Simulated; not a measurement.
**H_S in MgSc2S4 (Fd-3m), charge +2**

One charge state (+2) of a hydrogen on a lattice site in MgSc2S4 (Fd-3m), run in a cell of 56 host atoms with 1 S taken out and 1 H put in.

Program: an electronic-structure code. Level of theory: plane-wave PAW DFT, PBEsol; relaxation and single points of a defect supercell at fixed charge in a uniform background. Results are calculated unless marked as measured.

**1. The starting structure**

The cell holds 56 atoms: 8 Mg, 16 Sc, 31 S and 1 H. Cell: a = 10.581 Å, b = 10.581 Å, c = 10.581 Å, α = 90.0°, β = 90.0°, γ = 90.0°. It derives from MgSc2S4 (space group Fd-3m). Nearest the centre at fractional (0.383, 0.617, 0.617): H26 at 0.00 Å, Mg6 at 2.44 Å, Sc12 at 2.56 Å, Sc13 at 2.56 Å, Sc18 at 2.56 Å, S55 at 3.50 Å, S41 at 3.50 Å, S40 at 3.50 Å. The cell carries charge +2.

Known beforehand: the electronic dielectric constant, 6.61, and the static one, 15.67, from a response run on this crystal (DFPT, PBEsol) at that run's own cell.

The cell's shortest repeat is 10.6 Å.

Spin is on, and the cell's moment is fixed at 1 μB.

**2. Relaxation, PBEsol**

Random displacements of about 0.05 Å break the site symmetry at the start, so that the relaxation can reach a distorted minimum if there is one. Forces are taken at one point at (¼, ¼, ¼). The cell holds 2 electrons fewer than the neutral one, with a uniform background that keeps it neutral on the whole. The electron count is odd, so at least one spin is unpaired; this run locks the moment at 1 μB.

Contents of qp2_M1.relax/input.yaml:

```yaml
crystal:
  lattice:
    - [10.58071308, 0.0, 0.0]
    - [0.0, 10.58071308, 0.0]
    - [0.0, 0.0, 10.58071308]
  atoms:
    - { symbol: Mg, position: [0.0, 0.0, 0.0] }
    - { symbol: Mg, position: [0.0, 0.5, 0.5] }
    - { symbol: Mg, position: [0.5, 0.0, 0.5] }
    - { symbol: Mg, position: [0.5, 0.5, 0.0] }
    - { symbol: Mg, position: [0.25, 0.25, 0.25] }
    - { symbol: Mg, position: [0.25, 0.75, 0.75] }
    - { symbol: Mg, position: [0.75, 0.25, 0.75] }
    - { symbol: Mg, position: [0.75, 0.75, 0.25] }
    - { symbol: Sc, position: [0.125, 0.125, 0.625] }
    - { symbol: Sc, position: [0.125, 0.625, 0.125] }
    - { symbol: Sc, position: [0.625, 0.125, 0.125] }
    - { symbol: Sc, position: [0.625, 0.625, 0.625] }
    - { symbol: Sc, position: [0.375, 0.375, 0.625] }
    - { symbol: Sc, position: [0.375, 0.875, 0.125] }
    - { symbol: Sc, position: [0.875, 0.375, 0.125] }
    - { symbol: Sc, position: [0.875, 0.875, 0.625] }
    - { symbol: Sc, position: [0.375, 0.125, 0.875] }
    - { symbol: Sc, position: [0.375, 0.625, 0.375] }
    - { symbol: Sc, position: [0.875, 0.125, 0.375] }
    - { symbol: Sc, position: [0.875, 0.625, 0.875] }
    - { symbol: Sc, position: [0.125, 0.375, 0.875] }
    - { symbol: Sc, position: [0.125, 0.875, 0.375] }
    - { symbol: Sc, position: [0.625, 0.375, 0.375] }
    - { symbol: Sc, position: [0.625, 0.875, 0.875] }
    - { symbol: S, position: [0.38308278, 0.11691722, 0.11691722] }
    - { symbol: S, position: [0.38308278, 0.61691722, 0.61691722] }
    - { symbol: S, position: [0.88308278, 0.11691722, 0.61691722] }
    - { symbol: S, position: [0.88308278, 0.61691722, 0.11691722] }
    - { symbol: S, position: [0.36691722, 0.36691722, 0.86691722] }
    - { symbol: S, position: [0.36691722, 0.86691722, 0.36691722] }
    - { symbol: S, position: [0.86691722, 0.36691722, 0.36691722] }
    - { symbol: S, position: [0.86691722, 0.86691722, 0.86691722] }
    - { symbol: S, position: [0.36691722, 0.13308278, 0.63308278] }
    - { symbol: S, position: [0.36691722, 0.63308278, 0.13308278] }
    - { symbol: S, position: [0.86691722, 0.13308278, 0.13308278] }
    - { symbol: S, position: [0.86691722, 0.63308278, 0.63308278] }
    - { symbol: S, position: [0.11691722, 0.11691722, 0.38308278] }
    - { symbol: S, position: [0.11691722, 0.61691722, 0.88308278] }
    - { symbol: S, position: [0.61691722, 0.11691722, 0.88308278] }
    - { symbol: S, position: [0.61691722, 0.61691722, 0.38308278] }
    - { symbol: S, position: [0.38308278, 0.38308278, 0.38308278] }
    - { symbol: S, position: [0.38308278, 0.88308278, 0.88308278] }
    - { symbol: S, position: [0.88308278, 0.38308278, 0.88308278] }
    - { symbol: S, position: [0.88308278, 0.88308278, 0.38308278] }
    - { symbol: S, position: [0.13308278, 0.36691722, 0.63308278] }
    - { symbol: S, position: [0.13308278, 0.86691722, 0.13308278] }
    - { symbol: S, position: [0.63308278, 0.36691722, 0.13308278] }
    - { symbol: S, position: [0.63308278, 0.86691722, 0.63308278] }
    - { symbol: S, position: [0.13308278, 0.13308278, 0.86691722] }
    - { symbol: S, position: [0.13308278, 0.63308278, 0.36691722] }
    - { symbol: S, position: [0.63308278, 0.13308278, 0.36691722] }
    - { symbol: S, position: [0.63308278, 0.63308278, 0.86691722] }
    - { symbol: S, position: [0.11691722, 0.38308278, 0.11691722] }
    - { symbol: S, position: [0.11691722, 0.88308278, 0.61691722] }
    - { symbol: S, position: [0.61691722, 0.38308278, 0.61691722] }
    - { symbol: S, position: [0.61691722, 0.88308278, 0.11691722] }
  supercell: [1, 1, 1]
  defects: [{ substitution: { at: 25, symbol: H } }]
total_charge: 2
basis:
  ecutwfc: 420
  xc_grid: 2
hamiltonian:
  xc: pbesol
kpoints:
  mp_grid: { grid: [1, 1, 1], shift: [0.25, 0.25, 0.25] }
magnetization:
  spin_polarized: true
  initial_magnetization: 1
  spin_locking: { lock_magnetization: hard }
scf:
  occupations: { method: fixed }
  max_iter: 60
output:
  forces: true
  charged_corrections: { epsilon: 6.61, static_epsilon: 15.67 }
relax:
  f_tol: 0.02
  max_steps: 80
  random_displacement: { amplitude: 0.05, seed: 3633 }
checkpoint:
  write: "../qp2_M1.relax.run"
  compress: false
  write_wavefunctions: true
  write_every: 100000
```

The run is started by

```bash
dft run input.yaml --threads 4 --pin off --max-ram 7536MiB --backend cpu --events-out ev --progress --plain --runs-dir out
```

Numbers of over 12 decimals in the logs are rounded to 6 here.

What it wrote:

```text
[... repeated set-up lines and file paths are left out, and long positions are rounded to six places ...]
Engine: dft, aarch64-unknown-linux-gnu
Pseudopotentials: kind: paw
Pseudopotential: Mg, paw, valence charge 10, recommended cutoff 420 eV (normal), Mg.paw
Pseudopotential: Sc, paw, valence charge 11, recommended cutoff 420 eV (normal), Sc.paw
Pseudopotential: S, paw, valence charge 6, recommended cutoff 420 eV (normal), S.paw
Pseudopotential: H, paw, valence charge 1, recommended cutoff 420 eV (normal), H.paw
Functional definition: PBEsol
  exchange = pbesol_x
  correlation = pbesol_c
Crystal: 56 atoms, lattice volume = 1184.527 Å³
Basis set: ecut = 420 eV, 23031 PW (Γ), exchange–correlation on 144×144×144 points (8 copies of the dense FFT grid, shifted against one another)
Bands: 277, of which v1, the nominal top of the filled ones, is band 221 counted from 1 (220 counted from 0)
Symmetry: 1 space group operations
k-points: 1
Non-local potential: Mg, projectors of the file, l = 0: 3, l = 1: 2, l = 2: 1
Non-local potential: Sc, projectors of the file, l = 0: 3, l = 1: 2, l = 2: 3, l = 3: 1
Non-local potential: S, projectors of the file, l = 0: 2, l = 1: 2, l = 2: 2
Non-local potential: H, projectors of the file, l = 0: 2, l = 1: 1
PAW form: soft (Blöchl's): semilocal exchange-correlation on the pseudo side does not see the compensation charge
PAW frozen core: Mg, regenerated for the run's functional, and the local potential with it (the file was generated under x = pbe(κ = 0.804, μ = 0.219515), c = pbe(β = 0.066725))
PAW frozen core: Sc, regenerated for the run's functional, and the local potential with it (the file was generated under x = pbe(κ = 0.804, μ = 0.219515), c = pbe(β = 0.066725))
PAW frozen core: S, regenerated for the run's functional, and the local potential with it (the file was generated under x = pbe(κ = 0.804, μ = 0.219515), c = pbe(β = 0.066725))
PAW one-centre angular grid: Mg, 110 points (default); XC on 64 Gauss nodes
PAW one-centre angular grid: Sc, 590 points (default); XC on 64 Gauss nodes
PAW one-centre angular grid: S, 110 points (default); XC on 64 Gauss nodes
PAW one-centre angular grid: H, 110 points (default); XC on 64 Gauss nodes
Initial density: superposition of atomic densities (chi_scale 0.1, normalization cell, long waves kept (reshape's long-wave potential 0.14 eV rms))
Starting moments: Σ|m| = 1 μB on 56 of 56 sites
Initial wavefunctions: pseudopotential atomic-orbital guess
Functional: x = pbesol(κ = 0.804, μ = 0.123457), c = pbesol(β = 0.046)
SCF iter   1: F=—  HF=-76647.074223 eV  |F-HF|=—  |Δ(HF+E_count)|=         —  Δρ=2.24e-2 (↑2.14e-2 ↓2.24e-2)  dr2=4.97e1  dr2_m=1.49e-2  M=1.000 μB ∫|m|=1.010 μB  β_m=0.30  ethr=3.10e-3  ⟨swp⟩=3.0  Hψ=1678  notcnv=0  defer=98
preconditioner: auto → Resta (q_TF=auto, 2.314 Å⁻¹)  ε∞=7.2  [insulator: Δε(μ)=0.033 eV  Ē_g=6.824 eV  n_scr=250 (ndim 8)  ℏωp=17.0 eV  f_vac=0.000  ε∞_Penn≈7.2]
spin=Collinear: Resta preconditioning applied to the charge; magnetization (m = ρ↑ − ρ↓) channel mixes plain (no charge-response kernel on spin).
SCF iter   2: F=—  HF=-76640.598998 eV  |F-HF|=—  |Δ(HF+E_count)|=    6.48e0  Δρ=1.39e-2 (↑1.34e-2 ↓1.39e-2)  dr2=1.76e1  dr2_m=8.39e-3  M=1.000 μB ∫|m|=1.023 μB  β_m=0.49  ethr=3.10e-3  ⟨swp⟩=3.0  Hψ=787  notcnv=0  defer=105
SCF iter   3: F=—  HF=-76637.263638 eV  |F-HF|=—  |Δ(HF+E_count)|=    3.34e0  Δρ=4.96e-3 (↑4.89e-3 ↓4.96e-3)  dr2=2.18e0  dr2_m=1.00e-3  M=1.000 μB ∫|m|=1.068 μB  β_m=0.59  ethr=3.10e-3  ⟨swp⟩=2.0  Hψ=654  notcnv=0  defer=102
SCF iter   4: F=—  HF=-76637.007523 eV  |F-HF|=—  |Δ(HF+E_count)|=   2.56e-1  Δρ=1.55e-3 (↑1.55e-3 ↓1.55e-3)  dr2=1.61e-1  dr2_m=2.62e-5  M=1.000 μB ∫|m|=1.105 μB  β_m=0.80  ethr=4.94e-4  ⟨swp⟩=3.0  Hψ=652  notcnv=0  defer=109
SCF iter   5: F=—  HF=-76637.054686 eV  |F-HF|=—  |Δ(HF+E_count)|=   4.72e-2  Δρ=5.39e-4 (↑5.34e-4 ↓5.39e-4)  dr2=2.32e-2  dr2_m=3.38e-6  M=1.000 μB ∫|m|=1.111 μB  β_m=0.80  ethr=3.65e-5  ⟨swp⟩=3.0  Hψ=650  notcnv=0  defer=109
SCF iter   6: F=—  HF=-76637.063027 eV  |F-HF|=—  |Δ(HF+E_count)|=   8.34e-3  Δρ=2.21e-4 (↑2.21e-4 ↓2.20e-4)  dr2=3.32e-3  dr2_m=9.03e-7  M=1.000 μB ∫|m|=1.112 μB  β_m=0.90  ethr=5.26e-6  ⟨swp⟩=2.0  Hψ=1017  notcnv=0  defer=109
SCF iter   7: F=—  HF=-76637.067919 eV  |F-HF|=—  |Δ(HF+E_count)|=   4.89e-3  Δρ=5.35e-5 (↑5.35e-5 ↓5.30e-5)  dr2=1.91e-4  dr2_m=9.01e-8  M=1.000 μB ∫|m|=1.110 μB  β_m=0.95  ethr=7.54e-7  ⟨swp⟩=2.0  Hψ=799  notcnv=0  defer=109
SCF iter   8: F=—  HF=-76637.068164 eV  |F-HF|=—  |Δ(HF+E_count)|=   2.45e-4  Δρ=2.13e-5 (↑2.08e-5 ↓2.13e-5)  dr2=3.13e-5  dr2_m=2.24e-8  M=1.000 μB ∫|m|=1.110 μB  β_m=0.90  ethr=4.32e-8  ⟨swp⟩=2.0  Hψ=849  notcnv=0  defer=109
SCF iter   9: F=-76637.068175 eV  HF=-76637.068176 eV  |F-HF|=5.84e-7  |Δ(HF+E_count)|=   1.15e-5  Δρ=7.12e-6 (↑7.03e-6 ↓7.12e-6)  dr2=3.41e-6  dr2_m=2.50e-9  M=1.000 μB ∫|m|=1.110 μB  ethr=2.27e-9  ⟨swp⟩=4.0  Hψ=1593  notcnv=0
SCF 1 converged in 9 iterations: F = -76637.068175 eV  dr2 = 3.41e-6
  greatest PAW one-centre occupation: 1.000 electrons in one spin orbital (limit 2), on the Mg atom at site 4 (counted from 0), in its partial waves of l = 0
relax step   1: F+E_penalty+E_count = -76637.06817508 eV  Δ(F+E_penalty+E_count) = +0.000e0 eV  max|allowed force component| = 5.938e-1 eV/Å  Δτ_max = 0.0000 Å  (9 SCF iters, dr2 threshold 1.00e-5 eV, accepted)
[... the SCF cycles and remarks between the steps are left out from here to the last step ...]
relax step   2: F+E_penalty+E_count = -76637.59615811 eV  Δ(F+E_penalty+E_count) = -5.280e-1 eV  max|allowed force component| = 2.850e-1 eV/Å  Δτ_max = 0.1946 Å  (7 SCF iters, dr2 threshold 2.20e-5 eV, accepted)
relax step   3: F+E_penalty+E_count = -76637.66271684 eV  Δ(F+E_penalty+E_count) = -6.656e-2 eV  max|allowed force component| = 9.800e-2 eV/Å  Δτ_max = 0.0865 Å  (9 SCF iters, dr2 threshold 5.08e-6 eV, accepted)
relax step   4: F+E_penalty+E_count = -76637.67247795 eV  Δ(F+E_penalty+E_count) = -9.761e-3 eV  max|allowed force component| = 5.503e-2 eV/Å  Δτ_max = 0.0485 Å  (7 SCF iters, dr2 threshold 1.14e-6 eV, accepted)
relax step   5: F+E_penalty+E_count = -76637.67724629 eV  Δ(F+E_penalty+E_count) = -4.768e-3 eV  max|allowed force component| = 6.219e-2 eV/Å  Δτ_max = 0.0394 Å  (7 SCF iters, accepted)
relax step   6: F+E_penalty+E_count = -76637.67646099 eV  Δ(F+E_penalty+E_count) = +7.853e-4 eV  max|allowed force component| = 1.185e-1 eV/Å  Δτ_max = 0.1958 Å  (12 SCF iters, dr2 threshold 1.22e-6 eV, rejected (line search))
[...]
relax step  11: F+E_penalty+E_count = -76637.69115874 eV  Δ(F+E_penalty+E_count) = -3.109e-4 eV  max|allowed force component| = 8.381e-3 eV/Å  Δτ_max = 0.0121 Å  (10 SCF iters, accepted)
relax step  12: F+E_penalty+E_count = -76637.69146890 eV  Δ(F+E_penalty+E_count) = -3.102e-4 eV  max|allowed force component| = 2.227e-2 eV/Å  Δτ_max = 0.0211 Å  (10 SCF iters, accepted)
SCF iter   1: F=—  HF=-76637.691932 eV  |F-HF|=—  |Δ(HF+E_count)|=         —  Δρ=8.72e-4 (↑9.57e-5 ↓8.72e-4)  dr2=1.53e-2  dr2_m=2.04e-3  M=1.000 μB ∫|m|=1.096 μB  β_m=0.30  ethr=1.48e-5  ⟨swp⟩=4.0  Hψ=756  notcnv=0  defer=109
SCF iter   2: F=—  HF=-76637.691209 eV  |F-HF|=—  |Δ(HF+E_count)|=   7.23e-4  Δρ=1.57e-4 (↑7.90e-5 ↓1.57e-4)  dr2=4.56e-4  dr2_m=6.67e-5  M=1.000 μB ∫|m|=1.096 μB  β_m=0.32  ethr=3.48e-6  ⟨swp⟩=1.0  Hψ=590  notcnv=0  defer=105
SCF iter   3: F=—  HF=-76637.691180 eV  |F-HF|=—  |Δ(HF+E_count)|=   2.89e-5  Δρ=1.13e-4 (↑5.36e-5 ↓1.13e-4)  dr2=2.20e-4  dr2_m=3.98e-5  M=1.000 μB ∫|m|=1.096 μB  β_m=0.54  ethr=1.03e-7  ⟨swp⟩=2.0  Hψ=549  notcnv=0  defer=100
SCF iter   4: F=—  HF=-76637.691169 eV  |F-HF|=—  |Δ(HF+E_count)|=   1.08e-5  Δρ=3.32e-5 (↑1.53e-5 ↓3.32e-5)  dr2=2.26e-5  dr2_m=4.05e-6  M=1.000 μB ∫|m|=1.096 μB  β_m=0.61  ethr=4.98e-8  ⟨swp⟩=2.0  Hψ=671  notcnv=0  defer=100
SCF iter   5: F=—  HF=-76637.692077 eV  |F-HF|=—  |Δ(HF+E_count)|=   9.08e-4  Δρ=1.17e-5 (↑5.62e-6 ↓1.17e-5)  dr2=3.90e-6  dr2_m=4.66e-7  M=1.000 μB ∫|m|=1.096 μB  β_m=0.75  ethr=5.12e-9  ⟨swp⟩=2.0  Hψ=654  notcnv=0  defer=100
SCF iter   6: F=—  HF=-76637.692077 eV  |F-HF|=—  |Δ(HF+E_count)|=   4.06e-8  Δρ=5.02e-6 (↑1.75e-6 ↓5.02e-6)  dr2=3.75e-7  dr2_m=5.29e-8  M=1.000 μB ∫|m|=1.096 μB  β_m=0.81  ethr=8.84e-10  ⟨swp⟩=2.5  Hψ=750  notcnv=0  defer=100
SCF iter   7: F=—  HF=-76637.692077 eV  |F-HF|=—  |Δ(HF+E_count)|=   4.51e-8  Δρ=2.70e-6 (↑6.58e-7 ↓2.70e-6)  dr2=1.37e-7  dr2_m=1.86e-8  M=1.000 μB ∫|m|=1.096 μB  β_m=0.91  ethr=2.27e-11  ⟨swp⟩=3.0  Hψ=1420  notcnv=0
iter 8 did not close the SCF: its close was put off for a magnetic moment that had not settled (scf_convergence_deferred on its scf_iter line)
SCF iter   8: F=-76637.692077 eV  HF=-76637.692077 eV  |F-HF|=2.93e-8  |Δ(HF+E_count)|=   9.87e-9  Δρ=1.54e-6 (↑2.07e-7 ↓1.54e-6)  dr2=4.82e-8  dr2_m=6.43e-9  M=1.000 μB ∫|m|=1.096 μB  β_m=0.95  ethr=2.27e-11  ⟨swp⟩=3.0  Hψ=1219  notcnv=0
SCF iter   9: F=-76637.692077 eV  HF=-76637.692077 eV  |F-HF|=9.02e-10  |Δ(HF+E_count)|=  7.71e-10  Δρ=3.16e-7 (↑7.15e-8 ↓3.16e-7)  dr2=1.97e-9  dr2_m=2.90e-10  M=1.000 μB ∫|m|=1.096 μB  ethr=1.09e-11  ⟨swp⟩=2.0  Hψ=1163  notcnv=0
SCF 13 converged in 9 iterations: F = -76637.692077 eV  dr2 = 1.97e-9
relax step  13: F+E_penalty+E_count = -76637.69207686 eV  Δ(F+E_penalty+E_count) = -6.080e-4 eV  max|allowed force component| = 1.922e-2 eV/Å  Δτ_max = 0.0050 Å  (9 SCF iters, accepted)
NSCF: frozen V_eff on 1 k-points
the band table was solved once a step of the walk had ended and its energy, with any forces and stress, was formed, with the checks that follow a solve (2332 applications of the Hamiltonian). They found nothing against the state; [...]
SCF converged after 9 iterations
Stability checked in part: among states of this total moment the steps that led to this state did not find it unstable. No probe was made; neither looks for a lower state of another moment (fixed_total_moment; see scf.lower_state_search)
Magnetization: 1.0000 μB (221.0000 up, 220.0000 down)
Absolute magnetization: 1.0988 μB (∫|ρ↑−ρ↓|, with the PAW one-centre terms)
Spin contamination: 0.0004 ħ² per cell (⟨S²⟩ above its minimum at these occupations)
Per-site moments (μB) at R_I (Å): [(0.000204094, 1.005881), (0.000460994, 1.000520), (0.000753855, 1.000876), [... 53 left out ...]
Free energy (F): -76637.692077 eV
Harris-Foulkes:  -76637.692077 eV  (|F-HF|=9.02e-10)
Internal energy: -76637.692077 eV  (E = F + TS)
E sigma→0 (E₀):  -76637.692077 eV
Fermi energy:    5.601371 (↑ 5.578605, ↓ 5.601371) eV
--- Per-component energies (eV) ---
  E_band       = -5902.535313
  E_kinetic    = 8112.026163
  E_local      = -33567.064588  (includes V_loc(G=0)·N_el)
  E_nonlocal   = 2942.316790
  E_hartree    = 11951.241620
  E_xc         = -4886.680436
  E_vxc        = -5094.379673  (∫ρ·V_xc dr)
  E_paw        = -35255.682170  (= ΣΔE_a)
  E_vpaw       = -2197.916523  (= ΣTr[D̂ρ^β])
  E_aug_tail   = -0.000847  (compensation charges beyond the density's cutoff)
  E_ewald      = -25938.304335
  E_core_change = 4.455727  (= ΣΔE_core)
  E_smearing   = -0.000000  (= −TS)
  E_closure    = 0.000000  (closes the sum)
  E_deformation_potential = 26.663948  (in the stress; not in F)
  Σ components = -76637.692077   (vs F -76637.692077, Δ=0.00e0)
--- Forces (eV/Å), atoms counted from 1 ---
  atom   1  Mg    -0.00268010     0.00357669     0.00132173
  atom   2  Mg    -0.00358696     0.00345582     0.00362136
  [... 3 atoms left out ...]
  atom   6  Mg    -0.00273196     0.01151385     0.00975305
  [... 5 atoms left out ...]
  atom  12  Sc    -0.00977873     0.00273636     0.00061723
  atom  13  Sc     0.00345762    -0.00741003    -0.00085072
  [... 4 atoms left out ...]
  atom  18  Sc     0.00395958    -0.00041891     0.00085422
  [... 7 atoms left out ...]
  atom  26  H      0.01267242    -0.00979987    -0.01255825
  [... 13 atoms left out ...]
  atom  40  S     -0.00308048    -0.00382352     0.00557311
  atom  41  S      0.00621960     0.00943869     0.00511902
  [... 3 atoms left out ...]
  atom  45  S     -0.00304818    -0.00619187     0.00324009
  [... 4 atoms left out ...]
  atom  50  S     -0.00651722    -0.00598428    -0.00609511
  [... 4 atoms left out ...]
  atom  55  S     -0.00725817     0.01100050    -0.00678957
  [... 1 atom left out ...]
  max |Σ_I F_I| component: 1.79e-5 eV/Å
--- Charged-cell corrections in eV (Makov–Payne, q = +2.000 e, ε = 15.670) ---
  F (periodic)     = -76637.692077  (uncorrected; the corrections below are reported, never added to it)
  E_corr1          = +0.492836  (monopole, q²α_M/2εL)
  F Makov-Payne    = -76637.199241  (F + E_corr1; no measured alignment; for a localised charge, not one spread in a band: unchecked)
  no potential alignment in this run, which stands beside a crystal: run the host's input off dft write-host-input, and read the two finished runs by dft place-levels (neither reads a slab, a wire or a sheet, whose cell leaves a vacuum)
--- Band table (eV) ---
  k-point 0 ↑: bands = ["-69.0683", "-68.5976", "-68.5899", "-68.5869", [... 269 left out ...] "9.8862", "9.9233", "9.9379", "9.9514"]
  k-point 0 ↓: bands = ["-69.0679", "-68.5973", "-68.5899", "-68.5870", [... 269 left out ...] "9.8913", "9.9284", "9.9433", "9.9564"]
--- Relaxed structure (13 steps of the walk, 12 accepted, 0 SCFs on fresh bases) ---
  F+E_penalty+E_count = -76637.69207686 eV   max|allowed force component| = 1.922e-2 eV/Å
  atoms:
    - { symbol: Mg, position: [8.57330338210309e-5, 0.000331, 0.000476] }
    - { symbol: Mg, position: [-9.743059031010213e-5, 0.499093, 0.498655] }
    [... 3 atoms left out ...]
    - { symbol: Mg, position: [0.268414, 0.731190, 0.731242] }
    [... 5 atoms left out ...]
    - { symbol: Sc, position: [0.631870, 0.627691, 0.627143] }
    - { symbol: Sc, position: [0.372813, 0.365655, 0.627204] }
    [... 4 atoms left out ...]
    - { symbol: Sc, position: [0.372104, 0.627068, 0.367306] }
    [... 7 atoms left out ...]
    - { symbol: H, position: [0.383518, 0.618264, 0.616128] }
    [... 13 atoms left out ...]
    - { symbol: S, position: [0.611176, 0.620489, 0.388541] }
    - { symbol: S, position: [0.379535, 0.388187, 0.388728] }
    [... 3 atoms left out ...]
    - { symbol: S, position: [0.134332, 0.368461, 0.632733] }
    [... 4 atoms left out ...]
    - { symbol: S, position: [0.134104, 0.634098, 0.368077] }
    [... 4 atoms left out ...]
    - { symbol: S, position: [0.611617, 0.388572, 0.620154] }
    [... 1 atom left out ...]
```

The job ended after 5.8 min (4 threads of Arm Neoverse V2, shared host; peak memory 3.4 GiB).

Step by step:

| step | energy less that of the first step (eV) | largest force component (eV/Å) |
| --- | --- | --- |
| 1 | 0.0000 | 0.5938 |
| 2 | -0.5280 | 0.2850 |
| 3 | -0.5945 | 0.0980 |
| 4 | -0.6043 | 0.0550 |
| 5 | -0.6091 | 0.0622 |
| 6 | -0.6083 | 0.1185 |
| 7 | -0.6183 | 0.0404 |
| 8 | -0.6208 | 0.0500 |
| 9 | -0.6227 | 0.0109 |
| 10 | -0.6227 | 0.0109 |
| 11 | -0.6230 | 0.0084 |
| 12 | -0.6233 | 0.0223 |
| 13 | -0.6239 | 0.0192 |

Relaxation step 6 was tried and not accepted.

The atoms that moved most (Å, from the sites as typed, ahead of the random displacement, the mean shift of all atoms taken out):

| atom | dx | dy | dz | length |
| --- | --- | --- | --- | --- |
| Mg6 | 0.198 | -0.203 | -0.201 | 0.348 |
| Sc13 | -0.020 | -0.103 | 0.020 | 0.107 |
| Sc18 | -0.028 | 0.018 | -0.084 | 0.090 |
| S40 | -0.058 | 0.034 | 0.055 | 0.087 |
| S41 | -0.034 | 0.050 | 0.057 | 0.083 |
| S55 | -0.053 | 0.054 | 0.031 | 0.082 |
| Sc12 | 0.076 | 0.025 | 0.020 | 0.082 |
| S54 | 0.046 | -0.049 | 0.022 | 0.071 |

The largest force component ends at 0.0192 eV/Å, within the tolerance of 0.02 eV/Å. The energy fell by 0.62 eV, counted from the randomly displaced start.

Neighbours of H26 at the end:

| atom | distance (Å) |
| --- | --- |
| Mg6 | 2.096 |
| Sc12 | 2.632 |
| Sc18 | 2.637 |
| Sc13 | 2.678 |
| S40 | 3.406 |
| S41 | 3.423 |
| S55 | 3.425 |
| S30 | 3.704 |
| S48 | 3.721 |
| S52 | 3.722 |
| S50 | 3.726 |
| S29 | 3.736 |
| S45 | 3.737 |

(Part 1 of 2 ends here.)

[Logs are printed without paths, hosts, clocks, repeated set-up lines and the standing remarks that a program may print on its own settings, such as how far it seeks lower states.]

[Hosts, paths, dates, database ids (printed as entryN), source tags and the programs' standing remarks are cut or masked in the printed files.]

[A defect's name tells the site on which it was built; relaxed atoms can leave that site.]

[For some hosts the program warned that the k-mesh of the response run may be too coarse for force constants and the static dielectric constant; such warnings are not shown here.]
